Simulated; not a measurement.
# Preparing SiC (P6_3mc) as a host crystal

Aim: the runs on the perfect crystal SiC (P6_3mc) that a defect calculation needs first.

Main program and level: unnamed code; plane-wave PAW DFT, r2SCAN; relaxation of the host's cell and atoms, in the first sound run; inputs show where later runs differ.

Most raw output is cut from this account.

### 1. The starting structure

Symmetry: P6_3mc, No. 186, hexagonal system. The conventional cell has a = 3.078 Å, b = 3.078 Å, c = 10.076 Å, α = 90.00°, β = 90.00°, γ = 120.00°. Nearest to Si lie 4 C at 1.88 to 1.89 Å. Nearest to Si lie 4 C at 1.89 Å. Nearest to C lie 4 Si at 1.89 Å. Nearest to C lie 4 Si at 1.88 to 1.89 Å. Farther neighbours are not listed.

### 2. Host cell relaxation

Lattice and positions are set free, within the symmetry that the program keeps.

Input file cell/input.yaml:

```yaml
crystal:
  lattice:
    - [3.0780679, 0.0, 0.0]
    - [-1.539034, 2.665685, 0.0]
    - [0.0, 0.0, 10.0759466]
  atoms:
    - { symbol: Si, position: [0.0, 0.0, 0.4998397] }
    - { symbol: Si, position: [0.33333333, 0.66666667, 0.2499116] }
    - { symbol: Si, position: [0.66666667, 0.33333333, 0.7499116] }
    - { symbol: Si, position: [0.0, 0.0, 0.9998397] }
    - { symbol: C, position: [0.0, 0.0, 0.1873034] }
    - { symbol: C, position: [0.0, 0.0, 0.6873034] }
    - { symbol: C, position: [0.33333333, 0.66666667, 0.4379453] }
    - { symbol: C, position: [0.66666667, 0.33333333, 0.9379453] }
basis:
  ecutwfc: 500
  xc_grid: 2
hamiltonian:
  xc: r2scan
kpoints:
  mp_grid: { grid: [10, 10, 3] }
scf:
  occupations: { method: fixed }
  max_iter: 100
relax:
  f_tol: 0.005
  max_steps: 60
  cell: {}
output:
  forces: true
  stress: true
checkpoint:
  write: "../cell.run"
  compress: false
  write_wavefunctions: false
  write_every: 100000
```

Run with:

```console
$ dft run input.yaml --threads 12 --pin off --max-ram 56524MiB --backend cuda --events-out ev --progress --plain --runs-dir out
```

The job ended after 2.1 s (1 × NVIDIA GB200 with 12 threads of Arm Neoverse V2, shared host; peak memory 1.2 GiB; 4.2 s of CPU time).

Little changed from the start: no atom moved by 0.005 Å and no cell edge by 0.1 %.

Numbers from this step:

```yaml
pressure: -0.01059 GPa
```

### 3. Dielectric tensors of the host

The response to a uniform electric field gives the electronic dielectric tensor.

This step: plane-wave PAW DFPT, PBEsol; dielectric tensors, Born charges and zone-centre modes of the host.

Input file eps/input.yaml:

```yaml
crystal:
  lattice:
    - [3.0776350244, 2.89e-08, 0.0]
    - [-1.5388175372, 2.6653101003, 0.0]
    - [0.0, 0.0, 10.076679286]
  atoms:
    - { symbol: Si, position: [0.0, 0.0, 0.4998525669] }
    - { symbol: Si, position: [0.3333333333, 0.6666666667, 0.2499186222] }
    - { symbol: Si, position: [0.6666666667, 0.3333333333, 0.7499186222] }
    - { symbol: Si, position: [0.0, 0.0, 0.9998525669] }
    - { symbol: C, position: [0.0, 0.0, 0.1872834146] }
    - { symbol: C, position: [0.0, 0.0, 0.6872834146] }
    - { symbol: C, position: [0.3333333333, 0.6666666667, 0.4379453963] }
    - { symbol: C, position: [0.6666666667, 0.3333333333, 0.9379453963] }
basis:
  ecutwfc: 420
hamiltonian:
  xc: pbesol
kpoints:
  mp_grid: { grid: [9, 9, 3] }
scf:
  occupations: { method: fixed }
  max_iter: 100
phonons:
  method: dfpt
  dielectric: true
  rigid_motions: translations
```

The job ended after 9.3 s (1 × NVIDIA GB200 with 12 threads; peak memory 2.1 GiB; 33 s of CPU time).

Electronic dielectric tensor:

```
7.09 0.00 0.00
0.00 7.09 0.00
0.00 0.00 7.40
```

Static dielectric tensor:

```
10.40  0.00  0.00
 0.00 10.40  0.00
 0.00  0.00 11.11
```

The principal values of the electronic dielectric tensor are 7.09, 7.09 and 7.40. The principal values of the static dielectric tensor are 10.40, 10.40 and 11.11.

### 4. Primitive cell on a dense mesh

A dense mesh gives the host's converged energy, against which the supercell's sampling is tested.

This step: plane-wave PAW DFT, r2SCAN; single point of the host's primitive cell on a dense mesh.

dense/input.yaml, as its differences from eps/input.yaml of step 3:

```diff
@@ -15,13 +15,10 @@
 basis:
-  ecutwfc: 420
+  ecutwfc: 500
+  xc_grid: 2
 hamiltonian:
-  xc: pbesol
+  xc: r2scan
 kpoints:
-  mp_grid: { grid: [9, 9, 3] }
+  mp_grid: { grid: [10, 10, 3] }
 scf:
-  occupations: { method: fixed }
-  max_iter: 100
-phonons:
-  method: dfpt
-  dielectric: true
-  rigid_motions: translations
+  occupations: { method: fermi_dirac, width: 0.01 }
+  max_iter: 80
```

The job ended after 2 s (1 × NVIDIA GB200 with 12 threads; peak memory 1.1 GiB; 2.1 s of CPU time).

### 5. Self-consistent run

This step: plane-wave PAW DFT, r2SCAN; single point of the defect-free supercell, a test of its k-points.

System of this step: SiC (P6_3mc). The cell holds 256 atoms: 128 Si and 128 C. Its edges and angles: a = 12.311 Å, b = 12.311 Å, c = 20.153 Å, α = 90.0°, β = 90.0°, γ = 120.0°.

Input file pristine.sampling/input.yaml:

```yaml
crystal:
  lattice:
    - [12.3105400975, 1.155e-07, 0.0]
    - [-6.1552701487, 10.661240401, 0.0]
    - [0.0, 0.0, 20.1533585719]
  atoms:
    - { symbol: Si, position: [0.0, 0.0, 0.2499262834] }
    - { symbol: Si, position: [0.0833333333, 0.1666666667, 0.1249593111] }
    - { symbol: Si, position: [0.1666666667, 0.0833333333, 0.3749593111] }
    - { symbol: Si, position: [0.0, 0.0, 0.4999262834] }
    - { symbol: C, position: [0.0, 0.0, 0.0936417073] }
    - { symbol: C, position: [0.0, 0.0, 0.3436417073] }
    - { symbol: C, position: [0.0833333333, 0.1666666667, 0.2189726982] }
    - { symbol: C, position: [0.1666666667, 0.0833333333, 0.4689726982] }
    - { symbol: Si, position: [0.0, 0.0, 0.7499262834] }
    - { symbol: Si, position: [0.0833333333, 0.1666666667, 0.6249593111] }
    - { symbol: Si, position: [0.1666666667, 0.0833333333, 0.8749593111] }
    - { symbol: Si, position: [0.0, 0.0, 0.9999262834] }
    - { symbol: C, position: [0.0, 0.0, 0.5936417073] }
    - { symbol: C, position: [0.0, 0.0, 0.8436417073] }
    - { symbol: C, position: [0.0833333333, 0.1666666667, 0.7189726982] }
    - { symbol: C, position: [0.1666666667, 0.0833333333, 0.9689726982] }
    - { symbol: Si, position: [0.0, 0.25, 0.2499262834] }
    - { symbol: Si, position: [0.0833333333, 0.4166666667, 0.1249593111] }
    - { symbol: Si, position: [0.1666666667, 0.3333333333, 0.3749593111] }
    - { symbol: Si, position: [0.0, 0.25, 0.4999262834] }
    - { symbol: C, position: [0.0, 0.25, 0.0936417073] }
    - { symbol: C, position: [0.0, 0.25, 0.3436417073] }
    - { symbol: C, position: [0.0833333333, 0.4166666667, 0.2189726982] }
    - { symbol: C, position: [0.1666666667, 0.3333333333, 0.4689726982] }
    - { symbol: Si, position: [0.0, 0.25, 0.7499262834] }
    - { symbol: Si, position: [0.0833333333, 0.4166666667, 0.6249593111] }
    - { symbol: Si, position: [0.1666666667, 0.3333333333, 0.8749593111] }
    - { symbol: Si, position: [0.0, 0.25, 0.9999262834] }
    - { symbol: C, position: [0.0, 0.25, 0.5936417073] }
    - { symbol: C, position: [0.0, 0.25, 0.8436417073] }
[... 220 atom lines left out ...]
    - { symbol: Si, position: [0.9166666667, 0.8333333333, 0.8749593111] }
    - { symbol: Si, position: [0.75, 0.75, 0.9999262834] }
    - { symbol: C, position: [0.75, 0.75, 0.5936417073] }
    - { symbol: C, position: [0.75, 0.75, 0.8436417073] }
    - { symbol: C, position: [0.8333333333, 0.9166666667, 0.7189726982] }
    - { symbol: C, position: [0.9166666667, 0.8333333333, 0.9689726982] }
basis:
  ecutwfc: 500
  xc_grid: 2
hamiltonian:
  xc: r2scan
kpoints:
  mp_grid: { grid: [1, 1, 1] }
scf:
  occupations: { method: fermi_dirac, width: 0.01 }
  max_iter: 80
```

Elapsed: 2.6 s, on 1 × NVIDIA GB200 with 12 threads; peak memory 1.7 GiB; 5 s of CPU time.

Numbers from this step:

```
energy over dense mesh : 0.03086 eV/atom
```

### 6. Defect free supercell relaxed from its symmetric sites

This cell, the one that will hold the defects, is built from the relaxed host. Its coarser k-points can move the atoms a little, so it is relaxed from the symmetric sites, as the reference for the test of stability.

This step: plane-wave PAW DFT, r2SCAN; relaxation of the defect-free supercell from its symmetric sites.

pristine.symmetric/input.yaml, as its differences from pristine.sampling/input.yaml of step 5:

```diff
@@ -53 +53,12 @@
   max_iter: 80
+output:
+  forces: true
+relax:
+  f_tol: 0.01
+  max_steps: 60
+  escape_saddle: false
+checkpoint:
+  write: "../pristine.symmetric.run"
+  compress: false
+  write_wavefunctions: false
+  write_every: 100000
```

It took 6 s on 1 × NVIDIA GB200 with 12 threads; peak memory 1.8 GiB.

Hardly anything moved in the relaxation; the energy changed by under 0.2 meV an atom.

### 7. Defect free supercell relaxed from displaced atoms

This step: plane-wave PAW DFT, r2SCAN; relaxation of the defect-free supercell from random displacements, a test of the host's stability.

pristine.rattled/input.yaml, as its differences from pristine.symmetric/input.yaml of step 6:

```diff
@@ -57,6 +57,6 @@
   f_tol: 0.01
-  max_steps: 60
-  escape_saddle: false
+  max_steps: 120
+  random_displacement: { amplitude: 0.08, seed: 1986 }
 checkpoint:
-  write: "../pristine.symmetric.run"
+  write: "../pristine.rattled.run"
   compress: false
```

It took 7.7 s on 1 × NVIDIA GB200 with 12 threads; peak memory 1.8 GiB; 24 s of CPU time.

Step by step:

```csv
step,energy less that of the first step (eV),largest force component (eV/Å)
1,0.0000,3.5568
2,-16.4086,2.1718
3,-21.9788,0.0457
4,-21.9788,0.0457
5,-21.9816,0.0020
6,-21.9816,0.0020
```

The relaxation ends 86 meV an atom lower than the displaced start, with a largest force component of 0.0020 eV/Å.

### 8. What came out

| Property | Result |
| --- | --- |
| primitive cell vectors, lengths | 3.078, 3.078, 10.077 Å |
| electronic dielectric constant | principal values (7.09, 7.09, 7.40) |
| static dielectric constant | principal values (10.40, 10.40, 11.11) |
| gap on the k-mesh of the response run (PBEsol) | 2.23 eV |
| supercell relaxed in its symmetry less the displaced and relaxed one | 0.000 eV |
| energy an atom at the zone centre alone less that on the dense mesh | 0.031 eV |

**Reading.** Step 7: The energy fell by 21.982 eV from the randomly displaced start; the atoms end within 0.005 Å of the sites as typed, once the mean shift is taken out. The displaced cell ends within 0.01 eV of the symmetric one relaxed in its symmetry, so no lower structure shows in this supercell. The k-mesh can miss the band edges, so this gap is an upper bound at this level. All at zero temperature.

[Logs are printed without paths, hosts, clocks, repeated set-up lines and the standing remarks that a program may print on its own settings, such as how far it seeks lower states.]

[Hosts, paths, dates, database ids (printed as entryN), source tags and the programs' standing remarks are cut or masked in the printed files.]

[Runs of the host that timed out are not shown.]

[For some hosts the program warned that the k-mesh of the response run may be too coarse for force constants and the static dielectric constant; such warnings are not always shown.]
